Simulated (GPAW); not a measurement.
Two runs for the Se K edge of atom 1 in TiSe2 (P-3m1). Run A: GPAW, PBE, excited-electron core hole (neutral cell), 12-atom cell with 7.0 Å between holes, 3×3×3 k points, dipole transitions, Gaussian full width 2.33 eV up to 4 eV, rising linearly to 3.5 eV at 25 eV. Run B differs in one choice.

Energy from the lowest empty level; intensity scaled to a mean of 1 over the first 20 eV:

```tsv
E (eV)	A	B
-2.0	0.02	0.02
-1.4	0.07	0.09
-0.8	0.20	0.24
-0.2	0.43	0.49
0.4	0.71	0.75
1.0	0.97	0.95
1.6	1.15	1.06
2.2	1.25	1.07
2.8	1.20	0.92
3.4	0.94	0.66
4.0	0.59	0.47
4.6	0.36	0.48
5.2	0.35	0.66
5.8	0.51	0.91
6.4	0.76	1.11
7.0	1.01	1.23
7.6	1.18	1.32
8.2	1.26	1.40
8.8	1.29	1.50
9.4	1.33	1.58
10.0	1.39	1.58
10.6	1.47	1.48
11.2	1.48	1.31
11.8	1.41	1.14
12.4	1.27	0.99
13.0	1.12	0.88
13.6	1.00	0.84
14.2	0.93	0.85
14.8	0.90	0.90
15.4	0.89	0.94
16.0	0.89	0.92
16.6	0.91	0.88
17.2	0.92	0.83
17.8	0.93	0.80
18.4	0.91	0.81
19.0	0.88	0.85
19.6	0.85	0.93
20.2	0.85	1.02
20.8	0.88	1.10
21.4	0.94	1.14
22.0	1.01	1.13
22.6	1.06	1.07
23.2	1.08	0.99
23.8	1.06	0.92
24.4	1.01	0.87
25.0	0.96	0.86
25.6	0.92	0.90
26.2	0.90	0.96
26.8	0.91	1.05
27.4	0.95	1.12
28.0	1.02	1.17
28.6	1.09	1.19
29.2	1.15	1.17
29.8	1.20	1.15
30.4	1.22	1.13
31.0	1.21	1.13
31.6	1.19	1.13
```

Question: What was changed?
a) the broadening
b) the volume of the cell
c) the plane-wave cutoff
d) the size of the supercell

(d): run B changes the supercell atoms from 12 to 3, and the k mesh follows the cell. Against the first run the r.m.s. difference is 16 %. The highest intensity below 24 eV goes from 11.0 eV (1.49) to 9.8 eV (1.59). Other settings could leave a like mark; this is the one that was changed.

Wall times of the underlying runs (GPAW, PBE, TiSe2, cutoff 430 eV), all on 4 MPI ranks of Arm Neoverse V2, shared host:

| run | atoms | k-mesh | spectrum's k-mesh | empty bands | core hole | wall time |
| --- | --- | --- | --- | --- | --- | --- |
| SCF | 3 | 8×8×4 | – | – | – | 8.7 s |
| core-level spectrum | 12 | 3×3×3 | 3×3×3 | 177 | XCH | 3.7 min |
| core-level spectrum (altered settings) | 3 | 5×5×3 | 6×6×3 | 47 | XCH | 13 s |

[Banner, clock and machine lines of the logs are left out without a mark of their own.]

[Logs are printed without paths, hosts, clocks, repeated set-up lines and the standing remarks that a program may print on its own settings, such as how far it seeks lower states.]

[Hosts, paths, dates, database ids (printed as entryN), source tags and the programs' standing remarks are cut or masked in the printed files.]

[Lists of maxima count a maximum above −3 eV only where it reaches 4 % of the highest in the window and stands out from its surroundings by 2 % of it (1.5 % where it reaches 55 %); shoulders and weaker maxima are passed over, and of the rest the first, up to two pre-edge ones and the few strongest are named.]
